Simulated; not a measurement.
# Bilayer SrPb2N2: surface electronic structure, part 3 of 3

How far below the vacuum do the levels of bilayer SrPb2N2 lie, and where along the normal do they sit? Spin–orbit coupling is left out of the bands unless a step names it.

DFT, LDA, plane-wave PAW, default files, scalar-relativistic.

So far, gap on the k-mesh (eV): step 2 (the crystal that the slab is cut from) 0.333.

### Step 4. Layer-resolved bands, DOS and potential (continued)

Shapes are the site's partial DOS without matrix elements, which overweights lines from ligand s bands. Table of intensity by emission energy less the core level's binding energy, zero at the valence-band maximum; read off at these points; values in % of the unpolarised maximum:

| emission energy less the core level's binding energy (eV) | N K | N K, E along x | N K, E along y | N K, E along z |
| --- | --- | --- | --- | --- |
| -18.50 | 0.228 | 0.232 | 0.232 | 0.220 |
| -18.00 | 0.344 | 0.349 | 0.349 | 0.333 |
| -17.50 | 0.614 | 0.622 | 0.622 | 0.598 |
| -17.00 | 1.29 | 1.31 | 1.31 | 1.26 |
| -16.50 | 2.44 | 2.49 | 2.49 | 2.36 |
| -16.00 | 3.01 | 3.08 | 3.08 | 2.86 |
| -15.50 | 2.37 | 2.50 | 2.50 | 2.10 |
| -15.00 | 1.38 | 1.50 | 1.50 | 1.13 |
| -14.50 | 0.751 | 0.783 | 0.783 | 0.687 |
| -14.00 | 0.564 | 0.515 | 0.515 | 0.662 |
| -13.50 | 0.616 | 0.483 | 0.483 | 0.883 |
| -13.00 | 0.799 | 0.568 | 0.568 | 1.26 |
| -12.50 | 0.949 | 0.701 | 0.701 | 1.44 |
| -12.00 | 0.867 | 0.702 | 0.702 | 1.20 |
| -11.50 | 0.632 | 0.543 | 0.543 | 0.811 |
| -11.00 | 0.465 | 0.441 | 0.441 | 0.511 |
| -10.50 | 0.444 | 0.460 | 0.460 | 0.410 |
| -10.00 | 0.524 | 0.570 | 0.570 | 0.432 |
| -9.50 | 0.722 | 0.809 | 0.809 | 0.548 |
| -9.00 | 1.25 | 1.42 | 1.42 | 0.890 |
| -8.50 | 3.15 | 3.71 | 3.71 | 2.04 |
| -8.00 | 8.89 | 10.9 | 10.9 | 4.78 |
| -7.50 | 14.5 | 17.7 | 17.7 | 8.16 |
| -7.44 | 14.6 | 17.7 | 17.7 | 8.45 |
| -7.00 | 10.9 | 12.2 | 12.2 | 8.18 |
| -6.50 | 5.00 | 4.98 | 4.98 | 5.04 |
| -6.00 | 2.31 | 2.25 | 2.25 | 2.45 |
| -5.50 | 1.68 | 1.71 | 1.71 | 1.62 |
| -5.00 | 1.99 | 2.03 | 2.03 | 1.89 |
| -4.50 | 3.78 | 3.91 | 3.91 | 3.52 |
| -4.00 | 12.4 | 12.8 | 12.8 | 11.6 |
| -3.50 | 34.7 | 33.9 | 33.9 | 36.3 |
| -3.00 | 59.0 | 55.2 | 55.2 | 66.5 |
| -2.50 | 80.0 | 81.6 | 81.6 | 76.8 |
| -2.00 | 98.7 | 113 | 113 | 69.7 |
| -1.84 | 100.0 | 116 | 116 | 68.7 |
| -1.50 | 96.1 | 103 | 103 | 81.9 |
| -1.00 | 81.3 | 67.3 | 67.3 | 109 |
| -0.94 | 78.3 | 62.6 | 62.6 | 109 |
| -0.50 | 46.7 | 30.4 | 30.4 | 79.4 |
| 0.00 | 17.2 | 9.60 | 9.60 | 32.5 |
| 0.50 | 4.49 | 2.77 | 2.77 | 7.92 |
| 1.00 | 1.56 | 1.29 | 1.29 | 2.09 |

Sums over each group's atoms; left-over states aren't shared out by site. Site centres, by row:

| group | element | shell | occupied states | centre of occupied part (eV) | centre up to the window's top (eV) |
| --- | --- | --- | --- | --- | --- |
| layer 1 | Pb | 6s | 1.765 | -7.108 | -6.238 |
| layer 1 | Pb | 6p | 1.793 | -4.222 | -0.06577 |
| layer 1 | Pb | 5d | 9.986 | -16.11 | -16.09 |
| layer 2 | N | 2s | 1.715 | -11.83 | -10.26 |
| layer 2 | N | 2p | 4.334 | -2.697 | -1.644 |
| layer 3 | Sr | 5s | 0.4384 | -7.52 | -4.801 |
| layer 3 | Sr | 4p | 5.383 | -15.75 | -15.75 |
| layer 3 | Sr | 5p | 0.5691 | -9.944 | -9.233 |
| other layers | N | 2s | 5.149 | -11.8 | -10.34 |
| other layers | N | 2p | 12.99 | -2.689 | -1.666 |
| other layers | Pb | 6s | 5.248 | -7.086 | -6.123 |
| other layers | Pb | 6p | 5.463 | -4.478 | -0.4304 |
| other layers | Pb | 5d | 29.95 | -16.1 | -16.08 |
| other layers | Sr | 5s | 0.4384 | -7.52 | -4.801 |
| other layers | Sr | 4p | 5.383 | -15.75 | -15.75 |
| other layers | Sr | 5p | 0.5691 | -9.944 | -9.233 |

Broadened DOS, unweighted empty DOS against E, zero at the valence-band maximum; read off at these points:

| E (eV) | broadened DOS, unweighted empty DOS (states/eV/cell) |
| --- | --- |
| -0.94 | 0 |
| -0.74 | 0 |
| -0.64 | 0 |
| -0.44 | 0 |
| -0.24 | 0 |
| -0.04 | 8.3e-5 |
| 0.06 | 3.3e-4 |
| 0.26 | 0.00297 |
| 0.46 | 0.0148 |
| 0.66 | 0.0585 |
| 0.76 | 0.119 |
| 0.96 | 0.447 |
| 1.16 | 1.21 |
| 1.26 | 1.74 |
| 1.46 | 2.90 |
| 1.66 | 3.82 |
| 1.86 | 4.45 |
| 1.96 | 4.70 |
| 2.16 | 5.09 |
| 2.26 | 5.19 |
| 2.36 | 5.12 |
| 2.46 | 4.84 |
| 2.66 | 3.91 |
| 2.86 | 3.48 |
| 3.06 | 4.17 |
| 3.16 | 4.85 |
| 3.36 | 6.16 |
| 3.56 | 6.64 |
| 3.76 | 6.39 |
| 3.86 | 6.25 |
| 4.06 | 6.45 |

The spectra weight each projected shell by its atomic cross section (Dirac–Hartree–Slater) and angular factor, for linear light with the analyser at 10° from the polarisation. Broadening, on top of any smearing of the DOS itself: a Gaussian of 0.45 eV and a Lorentzian of 0.1 eV plus 0.05 times the binding energy (full widths), Fermi edge at 20 K. Each atom is damped by exp[−depth/(λ cos θ)], θ = 0° from the normal, λ from the universal curve. Curves are cut 10 eV under the photon energy, above any shell that the free atom's threshold puts out of reach, or at the lower edge of the window: 10.8 eV at 21.2 eV, 18.7 eV at 150 eV, 18.7 eV at 1486.7 eV and 18.7 eV at 9251.7 eV. Dipole terms alone, which is rough above 3 keV; no background, satellites or final-state effects.

Share of each shell in the spectrum's area (%), by photon energy:

| shell | 21.2 eV | 150 eV | 1486.7 eV | 9251.7 eV |
| --- | --- | --- | --- | --- |
| Pb 6s | 3.0 | 1.5 | 2.4 | 8.7 |
| Pb 6p | 13.5 | 0.4 | 1.3 | 4.0 |
| Pb 5d | 0.0 | 52.3 | 81.3 | 78.8 |
| N 2s | 0.0 | 20.1 | 2.9 | 1.1 |
| N 2p | 83.5 | 18.5 | 0.2 | 0.0 |
| Sr 4p | 0.0 | 7.0 | 12.0 | 7.2 |

Cross sections used, in Mb an electron:

| shell | 21.2 eV | 150 eV | 1486.7 eV | 9251.7 eV |
| --- | --- | --- | --- | --- |
| Pb 6s | 0.31 | 0.010 | 4.9e-4 | 2.0e-5 |
| Pb 6p | 0.99 | 0.0060 | 2.8e-4 | 9.6e-6 |
| Pb 5d | - | 0.051 | 0.0037 | 4.3e-5 |
| N 2s | - | 0.12 | 5.8e-4 | 2.6e-6 |
| N 2p | 3.1 | 0.053 | 2.8e-5 | 2.1e-8 |
| Sr 4p | - | 0.046 | 0.0018 | 1.5e-5 |

Regions along c: top from 20.2 to 26.2 Å, middle from 13.1 to 17.2 Å.

States with weight above 0.08 nearest the zero at K of the zone, within the window kept, -7.6 to 5.0 eV (levels that the program groups as degenerate share a row):

| E (eV) | weight, total | weight, top | weight, middle |
| --- | --- | --- | --- |
| -3.20 | 1.00 | 0.32 | 0.15 |
| -3.00 | 1.00 | 0.19 | 0.18 |
| -2.49 | 2.00 | 0.04 | 0.74 |
| -2.28 | 2.00 | 0.80 | 0.03 |
| -1.30 | 2.00 | 0.23 | 0.59 |
| -1.19 | 2.00 | 0.69 | 0.17 |
| 1.50 | 1.00 | 0.01 | 0.59 |
| 2.39 | 1.00 | 0.47 | 0.01 |
| 2.43 | 1.00 | 0.47 | 0.01 |
| 3.22 | 2.00 | 0.25 | 0.69 |

States with weight above 0.08 nearest the zero at Γ of the zone, within the window kept, -7.6 to 5.0 eV (levels that the program groups as degenerate share a row):

| E (eV) | weight, total | weight, top | weight, middle |
| --- | --- | --- | --- |
| -1.60 | 1.00 | 0.22 | 0.07 |
| -1.55 | 2.00 | 0.44 | 0.07 |
| -1.55 | 2.00 | 0.45 | 0.06 |
| -0.92 | 2.00 | 0.49 | 0.08 |
| -0.91 | 2.00 | 0.48 | 0.08 |
| -0.63 | 1.00 | 0.24 | 0.16 |
| -0.03 | 1.00 | 0.22 | 0.11 |
| 0.74 | 1.00 | 0.20 | 0.19 |
| 1.29 | 1.00 | 0.43 | 0.02 |
| 1.47 | 1.00 | 0.31 | 0.10 |

States with weight above 0.08 nearest the zero at M of the zone, within the window kept, -7.6 to 5.0 eV (levels that the program groups as degenerate share a row):

| E (eV) | weight, total | weight, top | weight, middle |
| --- | --- | --- | --- |
| -2.25 | 1.00 | 0.25 | 0.06 |
| -1.76 | 1.00 | 0.19 | 0.17 |
| -1.73 | 1.00 | 0.27 | 0.08 |
| -1.68 | 1.00 | 0.22 | 0.08 |
| -1.63 | 1.00 | 0.21 | 0.22 |
| -0.81 | 1.00 | 0.23 | 0.24 |
| -0.76 | 1.00 | 0.26 | 0.15 |
| 1.15 | 1.00 | 0.04 | 0.38 |
| 1.55 | 1.00 | 0.43 | 0.01 |
| 1.60 | 1.00 | 0.41 | 0.03 |

The largest force component on a free atom is 0.122 eV/Å. The relaxation held a dispersion term that this run leaves out, so the two needn't agree; the term doesn't enter the levels.

### Step 5. Constant-energy maps

Analysers record intensity over the zone at fixed energy, so the same weights are taken on a square grid of wave vectors.

Contents of input.yaml:

```yaml
crystal:
  lattice:
    - [3.5824279516, 0.0, 0.0]
    - [-1.7912139758, 3.1024736133, 0.0]
    - [0.0, 0.0, 30.2923229587]
  atoms:
    - { symbol: Pb, position: [0.3333333333, 0.6666666667, 0.7341128038] }
    - { symbol: "N", position: [0.6666666667, 0.3333333333, 0.6931389524] }
    - { symbol: Sr, position: [0.0, 0.0, 0.6419047621] }
    - { symbol: "N", position: [0.3333333333, 0.6666666667, 0.5907868269] }
    - { symbol: Pb, position: [0.6666666667, 0.3333333333, 0.5500399294] }
    - { symbol: Pb, position: [0.3333333333, 0.6666666667, 0.4499600706] }
    - { symbol: "N", position: [0.6666666667, 0.3333333333, 0.4092131731] }
    - { symbol: Sr, position: [0.0, 0.0, 0.3580952379] }
    - { symbol: "N", position: [0.3333333333, 0.6666666667, 0.3068610476] }
    - { symbol: Pb, position: [0.6666666667, 0.3333333333, 0.2658871962] }
kpoints:
  mp_grid: { grid: [12, 12, 1] }
scf:
  occupations: { method: fermi_dirac, width: 0.02 }
  n_extra_bands: 12
hamiltonian:
  xc: lda
  pseudopotentials: { kind: paw }
output:
  forces: true
  write_potential: true
  volumetric_format: []
  eigenstates:
    kpoints:
      - [0.2838776, -0.262119, 0.0]
      - [0.3554899, -0.2979251, 0.0]
      - [0.4271021, -0.3337312, 0.0]
      - [0.4987143, -0.3695373, 0.0]
      - [-0.4296734, -0.4053434, 0.0]
      - [-0.3580612, -0.4411496, 0.0]
      # [... 113 more points ...]
      - [-0.0716122, 0.0358061, 0.0]
      - [0.0, 0.0, 0.0]
    e_range: [-3.0, 1.5]
    unfold:
      supercell_matrix: [[1, 0, 0], [0, 1, 0], [0, 0, 1]]
      layers:
        axis: 3
        edges: [0.133841, 0.332478, 0.433409, 0.566591, 0.667522, 0.866159]
```

Started as:

```sh
> dft run input.yaml --threads 4 --pin off --max-ram 8192MiB --backend cpu --events-out ev --progress --plain --runs-dir out
```

Numbers of over 12 decimals in the logs are rounded to 6 here.

The program printed:

```text
[...]
Crystal: 10 atoms, lattice volume = 336.681 Å³
Basis set: ecut = 420 eV, 6467 PW (Γ)
Bands: 60, of which v1, the nominal top of the filled ones, is band 48 counted from 1 (47 counted from 0)
Symmetry: 12 space group operations
[...]
k-points: 19 of 144
[...]
SCF iter   1: F=—  HF=-54795.473446 eV  |F-HF|=—  |Δ(HF+E_count)|=         —  Δρ=9.38e-3  dr2=3.78e-1  ethr=1.77e-3  ⟨swp⟩=11.1  Hψ=6580  notcnv=0  defer=9
[...]
SCF iter   9: F=-54795.383476 eV  HF=-54795.383476 eV  |F-HF|=2.06e-8  |Δ(HF+E_count)|=   4.44e-8  Δρ=3.53e-6  dr2=4.66e-8  ethr=1.04e-10  ⟨swp⟩=22.1  Hψ=11850  notcnv=0
SCF 1 converged in 9 iterations: F = -54795.383476 eV  dr2 = 4.66e-8
[...]
SCF converged after 9 iterations
Free energy (F): -54795.383476 eV
[...]
Internal energy: -54795.383476 eV  (E = F + TS)
E sigma→0 (E₀):  -54795.383476 eV
Fermi energy:    4.388070 eV
[...]
--- Forces (eV/Å), atoms counted from 1 ---
  atom   1  Pb     0.00000000     0.00000000     0.12179075
  atom   2  N     -0.00000000    -0.00000000     0.01981959
  atom   3  Sr     0.00000000    -0.00000000     0.03973896
  atom   4  N      0.00000000     0.00000000     0.00686519
  atom   5  Pb     0.00000000     0.00000000    -0.00016286
  atom   6  Pb     0.00000000    -0.00000000     0.00016286
  atom   7  N      0.00000000    -0.00000000    -0.00686519
  atom   8  Sr    -0.00000000     0.00000000    -0.03973896
  atom   9  N     -0.00000000     0.00000000    -0.01981959
  atom  10  Pb    -0.00000000    -0.00000000    -0.12179075
  max |Σ_I F_I| component: 3.47e-18 eV/Å
--- Band table (eV; the first three rows and the last of 19) ---
  k-point 0: bands = [... 44 lower, 3.0919, 3.0919, 3.3718, 3.9697, 4.7397, 5.2863, 5.4722, 7.6073, ... 8 higher]
  k-point 1: bands = [... 44 lower, 3.0135, 3.0487, 3.5198, 3.9995, 5.1864, 5.4996, 5.5811, 7.6923, ... 8 higher]
  k-point 2: bands = [... 44 lower, 2.8255, 3.1392, 3.4294, 3.8583, 5.7296, 6.0288, 6.1783, 7.4851, ... 8 higher]
  k-point 18: bands = [... 44 lower, 2.7039, 2.7039, 2.8105, 2.8105, 5.4986, 6.3891, 6.4274, 7.2184, ... 8 higher]
```

The job ended after 29 s (4 threads of Intel Xeon at 2.60GHz (Ice Lake), shared host; peak memory 1.5 GiB).

A(k, E = -0.30 eV), top over kx and ky. Zero: valence-band maximum; centre [0, 0, 0]; axes [1, 0, 0], [0, 1, 0].

Ten even steps from '0' (0.042 eV⁻¹) to '9' (0.381 eV⁻¹):
```
751000000121000000157
531000000111000000135
410000000111000000014
541000000111000000145
751000001222100000157
821110001696100011128
211111223555322111112
001113964555469311100
000014746888647410000
000013557878755310000
000001368767863100000
000013557878755310000
000014746888647410000
001113964555469311100
211111223555322111112
821110001696100011128
751000001222100000157
541000000111000000145
410000000111000000014
531000000111000000135
751000000121000000157
```
Columns: kx (Å⁻¹) from -1.26 to 1.26; rows upwards: ky (Å⁻¹) from -1.26 to 1.26.

A(k, E = -0.80 eV), top over kx and ky. Zero: valence-band maximum; centre [0, 0, 0]; axes [1, 0, 0], [0, 1, 0].

Ten even steps from '0' (0.18 eV⁻¹) to '9' (2.16 eV⁻¹):
```
544410013434310014445
763100003333300001367
962000002666200000269
764100003323300001467
443410013444310014344
442554325434523455244
533633569656965336335
245524466545664425542
001434454323454434100
000136753232357631000
000026952373259620000
000136753232357631000
001434454323454434100
245524466545664425542
533633569656965336335
442554325434523455244
443410013444310014344
764100003323300001467
962000002666200000269
763100003333300001367
544410013434310014445
```
Columns: kx (Å⁻¹) from -1.26 to 1.26; rows upwards: ky (Å⁻¹) from -1.26 to 1.26.

Levels are drawn here with a half width of 0.1 eV, so heights of A(k,E) don't compare between steps with other widths.

In the map at -0.30 eV the intensity peaks 0.63 Å⁻¹ from the map's centre (the map runs past the first zone), and 34 % of the points pass 30 % of that peak; the grid step of 0.13 Å⁻¹ is coarse against sharp contours.

### Step 6. Outcome

- ionisation potential: 4.49 eV
- electron affinity (Kohn–Sham): 3.75 eV

In words: The valence top of bilayer SrPb2N2 lies 4.49 eV below the vacuum and the lowest empty level 3.75 eV. The gap on the path is indirect, from a point between K and Γ to Γ. The scalar-relativistic gap is 0.41 eV wider than in the crystal as given, the usual direction, since the bands that disperse along the stacking narrow in few sheets; relaxation of the sheet may add to it. At 21.2 eV the valence spectrum has its highest listed peaks within 10.4 eV at 1.2 eV (N 2p) and 2.0 eV (N 2p). At 1486.7 eV the valence spectrum has its highest listed peaks within 13 eV at 1.1 eV (mixed, Pb 6p leading), 7.5 eV (Pb 6s) and 12.4 eV (mixed, Pb 5d leading), and the deeper Pb 5d line at 16.2 eV is higher still (without the spin–orbit splitting that a measurement shows). The shell named is the one with most of the intensity, cross sections included, not always the one with most states there. The structure comes from a computed Materials Project entry, not from a measurement. The in-plane lattice is the parent's, not this functional's own, and band edges are sensitive to such strain. Semilocal functionals put filled localised shells such as Pb 5d too near the top of the filled states. Spin–orbit coupling is left out, which matters for the heavy atoms here. The affinity uses the Kohn–Sham gap, which is too small, so the true affinity is lower and the true ionisation potential usually higher.

[Logs are printed without paths, hosts, clocks, repeated set-up lines and the standing remarks that a program may print on its own settings, such as how far it seeks lower states.]

[Hosts, paths, dates, database ids (printed as entryN), source tags and the programs' standing remarks are cut or masked in the printed files.]

[Maps of the electrostatic potential energy from the program leave out the sawtooth potential of an applied field or a dipole correction, so their vacuum need not be flat; work functions include it.]
